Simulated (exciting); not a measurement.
# CdCl2: the Cl L₂,₃ edge from the Bethe–Salpeter equation

Aim: the Cl L₂,₃ absorption edge of CdCl2 with the electron–hole interaction treated explicitly, and what each term of the kernel does.

Main program and level: exciting sodium; X-ray absorption, core-level Bethe-Salpeter equation, exchange and statically screened direct term, Tamm-Dancoff, all-electron LAPW+lo LDA.

The database entry behind the starting cell has ideal inner coordinates that were not refined, so it need not match the best structure at ambient conditions.

## (1) Set-up

The structure is trigonal, space group R-3m (No. 166). Conventional cell: a = 3.850 Å, b = 3.850 Å, c = 17.460 Å, α = 90.00°, β = 90.00°, γ = 120.00°. Nearest to Cd lie 6 Cl at 2.66 Å. Nearest to Cl lie 3 Cd at 2.66 Å. Farther neighbours and most contacts between anions are not listed.

Coordinates:

```xyz
3
Lattice="1.9250 1.1114 5.8200 -1.9250 1.1114 5.8200 0.0000 -2.2228 5.8200" Properties=species:S:1:pos:R:3 pbc="T T T"
Cd    0.0000    0.0000    0.0000
Cl    0.0000    0.0000   13.0950
Cl    0.0000    0.0000    4.3650
```

Differences between curves are given as r.m.s. difference over r.m.s. height.

## (2) The self-consistent potential

The species files are the program's own, with muffin-tin radii set in the input.

input.xml reads:

```
<input>
  <title>CdCl2</title>
  <structure speciespath="." autormt="false" epslat="1.0e-5">
    <crystal>
      <basevect>3.6377227892 2.1002402316 10.9982060433</basevect>
      <basevect>-3.6377227892 2.1002402316 10.9982060433</basevect>
      <basevect>0.0000000000 -4.2004804632 10.9982060433</basevect>
    </crystal>
    <species speciesfile="Cd.xml" rmt="2.300">
      <atom coord="0.0000000000 0.0000000000 0.0000000000"/>
    </species>
    <species speciesfile="Cl.xml" rmt="2.300">
      <atom coord="0.7500000000 0.7500000000 0.7500000000"/>
      <atom coord="0.2500000000 0.2500000000 0.2500000000"/>
    </species>
  </structure>
  <groundstate do="fromscratch" xctype="LDA_PW" ngridk="4 4 4" rgkmax="7" gmaxvr="14" nempty="8" swidth="0.001" maxscl="100" epsengy="1e-5"/>
</input>
```

Launch:

```sh
$ OMP_NUM_THREADS=1 mpirun -n 2 exciting
```

Numbers of over 12 decimals in the logs are rounded to 6 here.

Output:

```text
EXCITING SODIUM started
********************************************************************************
* Ground-state run starting from atomic densities                              *
********************************************************************************
+ Starting initialization                                                      +
[... lattice and species ...]
 Spin treatment                             :    spin-unpolarised
 Number of Bravais lattice symmetries       :      12
[...]
+ Self-consistent loop stopped                                                 +
 STATE.OUT is written
********************************************************************************
* Groundstate module stopped                                                   *
********************************************************************************
 Total time spent (seconds)                 :        24.00
- CAUTION! Warnings have been written in file WARNING.OUT !                    -
| EXCITING SODIUM stopped                                                      =
[key lines of the parts left out:]
Total energy                               :     -6511.50380279
Fermi energy                               :         0.05280670
```

Wall time 26 s (2 MPI ranks of Arm Neoverse V1, shared host).

The warnings file holds hints only, no warning.

The mesh shows a gap of 3.10 eV. Core levels (Dirac, from the valence top):

```tsv
atom	level	energy (eV)
Cl	1s1/2	-2733.3
Cl	2s1/2	-243.4
Cl	2p1/2	-184.4
Cl	2p3/2	-182.7
```

## (3) A richer basis for the empty states

Each species file gets more local orbitals, built from u and its energy derivative at 0.15 Ha and u at 0.9 Ha.

input.xml is that of step 2.

SPECIES.xml, added lines reads:

```
<lo l="L">  <!-- L = 0, 1, 2 -->
  <wf matchingOrder="0" trialEnergy="0.1500" searchE="false"/>
  <wf matchingOrder="1" trialEnergy="0.1500" searchE="false"/>
  <wf matchingOrder="0" trialEnergy="0.9000" searchE="false"/>
</lo>
```

Launch:

```sh
$ OMP_NUM_THREADS=1 mpirun -n 2 exciting
```

Output:

```text
EXCITING SODIUM started
********************************************************************************
* Ground-state run starting from atomic densities                              *
********************************************************************************
+ Starting initialization                                                      +
[... lattice and species ...]
 Spin treatment                             :    spin-unpolarised
 Number of Bravais lattice symmetries       :      12
[...]
+ Self-consistent loop stopped                                                 +
 STATE.OUT is written
********************************************************************************
* Groundstate module stopped                                                   *
********************************************************************************
 Total time spent (seconds)                 :        22.90
- CAUTION! Warnings have been written in file WARNING.OUT !                    -
| EXCITING SODIUM stopped                                                      =
[key lines of the parts left out:]
Total energy                               :     -6511.50511748
Fermi energy                               :         0.05333557
```

It took 24 s on 2 MPI ranks.

Against the first ground state the total energy moves by -12 meV an atom and the gap by -0.03 eV.

## (4) Screening, kernels and BSE for Cl atom 2

The absorber has nearest neighbours 3 Cd at 2.66 Å (site symmetry 3m).

Changes to input.xml since step 3:

```diff
@@ -16,3 +16,19 @@
   </structure>
-  <groundstate do="fromscratch" xctype="LDA_PW" ngridk="4 4 4" rgkmax="7" gmaxvr="14" nempty="8" swidth="0.001" maxscl="100" epsengy="1e-5"/>
+  <groundstate do="skip" xctype="LDA_PW" ngridk="4 4 4" rgkmax="7" gmaxvr="14" nempty="8" swidth="0.001" maxscl="100" epsengy="1e-5"/>
+  <xs xstype="BSE" ngridk="3 3 3" ngridq="3 3 3" vkloff="0.097 0.273 0.493" rgkmax="7" nempty="31" gqmax="3" lmaxapwwf="5" lmaxemat="3" broad="0.01654" tevout="true">
+    <energywindow intv="6.382 8.061" points="456"/>
+    <screening screentype="full" nempty="53"/>
+    <BSE xas="true" xasspecies="2" xasatom="1" xasedge="L23" bsetype="singlet" nstlxas="1 27"/>
+    <qpointset>
+      <qpoint>0 0 0</qpoint>
+    </qpointset>
+    <plan>
+      <doonly task="xsgeneigvec"/>
+      <doonly task="writepmatxs"/>
+      <doonly task="scrgeneigvec"/>
+      <doonly task="scrwritepmat"/>
+      <doonly task="screen"/>
+      <doonly task="scrcoulint"/>
+    </plan>
+  </xs>
 </input>
```

input.xml for the exchange start (cutoff and plan only) reads:

```
  gqmax="2.5"
  <plan>
    <doonly task="exccoulint"/>
  </plan>
```

input.xml for the last start (plan only) reads:

```
  <plan>
    <doonly task="bse"/>
  </plan>
```

Launch:

```sh
$ OMP_NUM_THREADS=1 mpirun -n 2 exciting
$ OMP_NUM_THREADS=1 mpirun -n 2 exciting
$ OMP_NUM_THREADS=2 exciting
```

Output:

```text
| EXCITING SODIUM started for task xsgeneigvec ( 301)                          =
One-shot GS runs for BSE calculations
One-shot GS runs for k+qmt/2 grids
Info(xsgeneigvec): Generating eigenvectors for Q-point      1
Info(xsgeneigvec): Generation of eigenvectors finished
| EXCITING SODIUM started for task writepmatxs ( 320)                          =
Info(writepmatxs): Momentum matrix elements finished
| EXCITING SODIUM started for task scrgeneigvec ( 401)                         =
One-shot GS runs for BSE calculations
One-shot GS runs for k+qmt/2 grids
[...]
Info(setup_bse_block): Setting up RR part of hamiltonian
Info(setup_bse_block): Singlet spin state
Info(bse): Diagonalizing RR Hamiltonian (TDA)
Info(bse): Invoking Lapack routine ZHEEVR
      4374 eigen solutions found in the interval:
         i1=       1 i2=    4374
Info(bse): Writing excition energies and oscillator strengths to text file.
Info(makespectrum_dist): Making spectrum using formula for coupling with time reversed AR basis.
Info(makespectrum_dist): Using formalism for vanishing momentum transfer.
Info(writederived): Writing quantities derived from the macroscopic dielectric function.
Info(bselauncher): Spectrum finished for iqmt=  1
Info(bselauncher): All done for BSE type singlet
```

Elapsed: 20 min, on 2 MPI ranks.

Wall time by task: xsgeneigvec 4.6 s, writepmatxs 5.7 s, scrgeneigvec 3.2 s, scrwritepmat 2.5 s, screen 84 s, scrcoulint 3.1 min, exccoulint 14 min, bse 70 s.

The Cl L₂,₃ spectrum of Cl atom 2 (energy from the Kohn–Sham onset, core level to the lowest empty state found on the meshes used, 185.67 eV; the ground-state mesh sets it, and the shifted mesh has its lowest transition 0.54 eV above it; Im ε scaled to the maximum of the singlet run; cut below the end of the band set):

```tsv
E (eV)	isotropic	ε ⊥ c	ε ∥ c
-2.5	0.02	0.02	0.02
-2.0	0.03	0.03	0.03
-1.5	0.05	0.04	0.05
-1.0	0.09	0.09	0.11
-0.5	0.12	0.12	0.12
0.0	0.09	0.09	0.09
0.5	0.09	0.09	0.09
1.0	0.12	0.11	0.13
1.5	0.14	0.13	0.17
2.0	0.20	0.19	0.22
2.5	0.25	0.27	0.21
3.0	0.26	0.27	0.26
3.5	0.35	0.34	0.36
4.0	0.46	0.47	0.43
4.5	0.53	0.55	0.50
5.0	0.52	0.53	0.49
5.5	0.52	0.53	0.51
6.0	0.58	0.57	0.61
6.5	0.56	0.56	0.56
7.0	0.56	0.57	0.55
7.5	0.66	0.66	0.66
8.0	0.68	0.66	0.70
8.5	0.70	0.70	0.69
9.0	0.75	0.76	0.74
9.5	0.83	0.83	0.84
10.0	0.92	0.91	0.95
10.5	1.00	1.02	0.95
11.0	0.95	0.97	0.91
11.5	0.92	0.92	0.94
12.0	0.92	0.91	0.93
12.5	0.87	0.86	0.89
13.0	0.87	0.86	0.88
13.5	0.85	0.84	0.86
14.0	0.76	0.75	0.77
14.5	0.74	0.74	0.72
15.0	0.77	0.79	0.73
15.5	0.72	0.74	0.68
16.0	0.69	0.69	0.67
16.5	0.61	0.61	0.63
17.0	0.55	0.54	0.57
17.5	0.55	0.53	0.59
18.0	0.52	0.51	0.54
18.5	0.49	0.49	0.51
19.0	0.49	0.48	0.50
19.5	0.49	0.48	0.50
```

Maxima (height): 4.6 eV (0.53), 6.1 eV (0.59), 10.4 eV (1.00) and 14.9 eV (0.77).

The Hamiltonian has 4374 rows. The lowest groups of eigenvalues and the brightest ones, on the scale above (the program counts from the shifted mesh's onset, 0.54 eV higher). Core spinors bring spin-forbidden partners, so dark means forbidden by spin or by symmetry, and the shifted mesh splits states that symmetry would keep together:

```tsv
energy (eV)	states within 10 meV	relative strength
-0.831	2	0.58
-0.818	2	0.45
-0.464	1	0.049
-0.453	2	0.31
-0.443	1	0.20
-0.363	2	0.27
1.872	4	0.83
2.562	6	0.90
4.419	6	0.90
8.254	6	0.99
10.531	6	1.00
11.570	6	0.93
12.111	6	0.85
```

## (5) Independent particles

Changes to input.xml since step 4:

```diff
@@ -20,3 +20,3 @@
     <screening screentype="full" nempty="53"/>
-    <BSE xas="true" xasspecies="2" xasatom="1" xasedge="L23" bsetype="singlet" nstlxas="1 27"/>
+    <BSE xas="true" xasspecies="2" xasatom="1" xasedge="L23" bsetype="IP" nstlxas="1 27"/>
     <qpointset>
@@ -25,8 +25,3 @@
     <plan>
-      <doonly task="xsgeneigvec"/>
-      <doonly task="writepmatxs"/>
-      <doonly task="scrgeneigvec"/>
-      <doonly task="scrwritepmat"/>
-      <doonly task="screen"/>
-      <doonly task="scrcoulint"/>
+      <doonly task="bse"/>
     </plan>
```

Launch:

```sh
$ OMP_NUM_THREADS=2 exciting
```

Output:

```text
| EXCITING SODIUM started for task bse ( 445)                                  =
Info(bselauncher): Init time:    0.823907
Info(bselauncher): Setting up and diagonalizing BSE Hamiltonian.
Info(bselauncher): Using momentum transfer vectors from list :   1 to  1
Info(bselauncher): Distributing qmt-points over   1 processes.
Info(bselauncher): BSE type: IP
Info(bselauncher): Momentum transfer list index: iqmt=  1
Info(bselauncher): Momentum transfer: vqmtl=   0.000   0.000   0.000
Info(bse): Inspecting occupations...
Info(setranges_modxs): Number of non-reduced k-points:       27
[...]
highest unoccupied state:  43
  Opening gap with a scissor of:      0.000/H      0.000/eV
Info(select_transitions): Number of participating transitions:    4374
Info(bse): Selecting transitions...
Info(bse):bsegap (eV):   186.209032
Info(bse): IP requested, nothing much to do
Info(bse): Writing excition energies and oscillator strengths to text file.
Info(makespectrum_dist): Making spectrum using formula for coupling with time reversed AR basis.
Info(makespectrum_dist): Using formalism for vanishing momentum transfer.
Info(writederived): Writing quantities derived from the macroscopic dielectric function.
Info(bselauncher): Spectrum finished for iqmt=  1
Info(bselauncher): All done for BSE type IP
```

Elapsed: 1.5 s, on 2 threads.

Maxima (height): 14.6 eV (0.96), 17.2 eV (0.96) and 18.7 eV (0.84). The spectrum differs from the singlet run by 47 % r.m.s. Moving the earlier curve by +4.4 eV leaves 13 %. The highest maximum lies at 14.6 eV (0.96), against 10.4 eV (1.00).

## (6) Exchange alone

Changes to input.xml since step 5:

```diff
@@ -20,3 +20,3 @@
     <screening screentype="full" nempty="53"/>
-    <BSE xas="true" xasspecies="2" xasatom="1" xasedge="L23" bsetype="IP" nstlxas="1 27"/>
+    <BSE xas="true" xasspecies="2" xasatom="1" xasedge="L23" bsetype="RPA" nstlxas="1 27"/>
     <qpointset>
```

Launch:

```sh
$ OMP_NUM_THREADS=2 exciting
```

Output:

```text
| EXCITING SODIUM started for task bse ( 445)                                  =
Info(bselauncher): Init time:    0.811695
Info(bselauncher): Setting up and diagonalizing BSE Hamiltonian.
Info(bselauncher): Using momentum transfer vectors from list :   1 to  1
Info(bselauncher): Distributing qmt-points over   1 processes.
Info(bselauncher): BSE type: RPA
Info(bselauncher): Momentum transfer list index: iqmt=  1
Info(bselauncher): Momentum transfer: vqmtl=   0.000   0.000   0.000
Info(bse): Inspecting occupations...
Info(setranges_modxs): Number of non-reduced k-points:       27
[...]
Info(setup_bse_block): Setting up RR part of hamiltonian
Info(setup_bse_block): Using RPA approximation
Info(bse): Diagonalizing RR Hamiltonian (TDA)
Info(bse): Invoking Lapack routine ZHEEVR
      4374 eigen solutions found in the interval:
         i1=       1 i2=    4374
Info(bse): Writing excition energies and oscillator strengths to text file.
Info(makespectrum_dist): Making spectrum using formula for coupling with time reversed AR basis.
Info(makespectrum_dist): Using formalism for vanishing momentum transfer.
Info(writederived): Writing quantities derived from the macroscopic dielectric function.
Info(bselauncher): Spectrum finished for iqmt=  1
Info(bselauncher): All done for BSE type RPA
```

Run time: 72 s. Hardware: 2 threads.

Maxima (height): 14.7 eV (0.93), 17.3 eV (0.96) and 18.7 eV (0.86). Against the independent-particle run the r.m.s. difference is 4 %. The highest maximum lies at 17.3 eV (0.96), against 14.6 eV (0.96).

## (7) Direct term alone

Changes to input.xml since step 6:

```diff
@@ -20,3 +20,3 @@
     <screening screentype="full" nempty="53"/>
-    <BSE xas="true" xasspecies="2" xasatom="1" xasedge="L23" bsetype="RPA" nstlxas="1 27"/>
+    <BSE xas="true" xasspecies="2" xasatom="1" xasedge="L23" bsetype="triplet" nstlxas="1 27"/>
     <qpointset>
```

Launch:

```sh
$ OMP_NUM_THREADS=2 exciting
```

Output:

```text
| EXCITING SODIUM started for task bse ( 445)                                  =
Info(bselauncher): Init time:    0.843496
Info(bselauncher): Setting up and diagonalizing BSE Hamiltonian.
Info(bselauncher): Using momentum transfer vectors from list :   1 to  1
Info(bselauncher): Distributing qmt-points over   1 processes.
Info(bselauncher): BSE type: triplet
Info(bselauncher): Momentum transfer list index: iqmt=  1
Info(bselauncher): Momentum transfer: vqmtl=   0.000   0.000   0.000
Info(bse): Inspecting occupations...
[...]
Info(setup_bse_block): Setting up RR part of hamiltonian
Info(setup_bse_block): Triplet spin state
Info(bse): Diagonalizing RR Hamiltonian (TDA)
Info(bse): Invoking Lapack routine ZHEEVR
      4374 eigen solutions found in the interval:
         i1=       1 i2=    4374
Info(bse): Writing excition energies and oscillator strengths to text file.
Info(makespectrum_dist): Making spectrum using formula for coupling with time reversed AR basis.
Info(makespectrum_dist): Using formalism for vanishing momentum transfer.
Info(writederived): Writing quantities derived from the macroscopic dielectric function.
Info(bselauncher): Spectrum finished for iqmt=  1
Info(bselauncher): All done for BSE type triplet
```

Run time: 72 s. Hardware: 2 threads.

Maxima (height): 4.6 eV (0.57), 6.1 eV (0.63), 10.4 eV (1.03) and 14.9 eV (0.74). The spectrum differs from the singlet run by 5 % r.m.s.

## (8) Broadening

Changed against the first singlet run: half width (eV) from 0.45 to 1.35.

Changes to input.xml since step 7:

```diff
@@ -17,6 +17,6 @@
   <groundstate do="skip" xctype="LDA_PW" ngridk="4 4 4" rgkmax="7" gmaxvr="14" nempty="8" swidth="0.001" maxscl="100" epsengy="1e-5"/>
-  <xs xstype="BSE" ngridk="3 3 3" ngridq="3 3 3" vkloff="0.097 0.273 0.493" rgkmax="7" nempty="31" gqmax="3" lmaxapwwf="5" lmaxemat="3" broad="0.01654" tevout="true">
+  <xs xstype="BSE" ngridk="3 3 3" ngridq="3 3 3" vkloff="0.097 0.273 0.493" rgkmax="7" nempty="31" gqmax="3" lmaxapwwf="5" lmaxemat="3" broad="0.04961" tevout="true">
     <energywindow intv="6.382 8.061" points="456"/>
     <screening screentype="full" nempty="53"/>
-    <BSE xas="true" xasspecies="2" xasatom="1" xasedge="L23" bsetype="triplet" nstlxas="1 27"/>
+    <BSE xas="true" xasspecies="2" xasatom="1" xasedge="L23" bsetype="singlet" nstlxas="1 27"/>
     <qpointset>
```

Launch:

```sh
$ OMP_NUM_THREADS=2 exciting
```

Output:

```text
| EXCITING SODIUM started for task bse ( 445)                                  =
Info(bselauncher): Init time:    0.810661
Info(bselauncher): Setting up and diagonalizing BSE Hamiltonian.
Info(bselauncher): Using momentum transfer vectors from list :   1 to  1
Info(bselauncher): Distributing qmt-points over   1 processes.
Info(bselauncher): BSE type: singlet
Info(bselauncher): Momentum transfer list index: iqmt=  1
Info(bselauncher): Momentum transfer: vqmtl=   0.000   0.000   0.000
Info(bse): Inspecting occupations...
[...]
Info(setup_bse_block): Setting up RR part of hamiltonian
Info(setup_bse_block): Singlet spin state
Info(bse): Diagonalizing RR Hamiltonian (TDA)
Info(bse): Invoking Lapack routine ZHEEVR
      4374 eigen solutions found in the interval:
         i1=       1 i2=    4374
Info(bse): Writing excition energies and oscillator strengths to text file.
Info(makespectrum_dist): Making spectrum using formula for coupling with time reversed AR basis.
Info(makespectrum_dist): Using formalism for vanishing momentum transfer.
Info(writederived): Writing quantities derived from the macroscopic dielectric function.
Info(bselauncher): Spectrum finished for iqmt=  1
Info(bselauncher): All done for BSE type singlet
```

Elapsed: 74 s, on 2 threads.

[end of part 1 of 2]

[Banner, clock and machine lines of the logs are left out without a mark of their own.]

[Logs are printed without paths, hosts, clocks, repeated set-up lines and the standing remarks that a program may print on its own settings, such as how far it seeks lower states.]

[Hosts, paths, dates, database ids (printed as entryN), source tags and the programs' standing remarks are cut or masked in the printed files.]
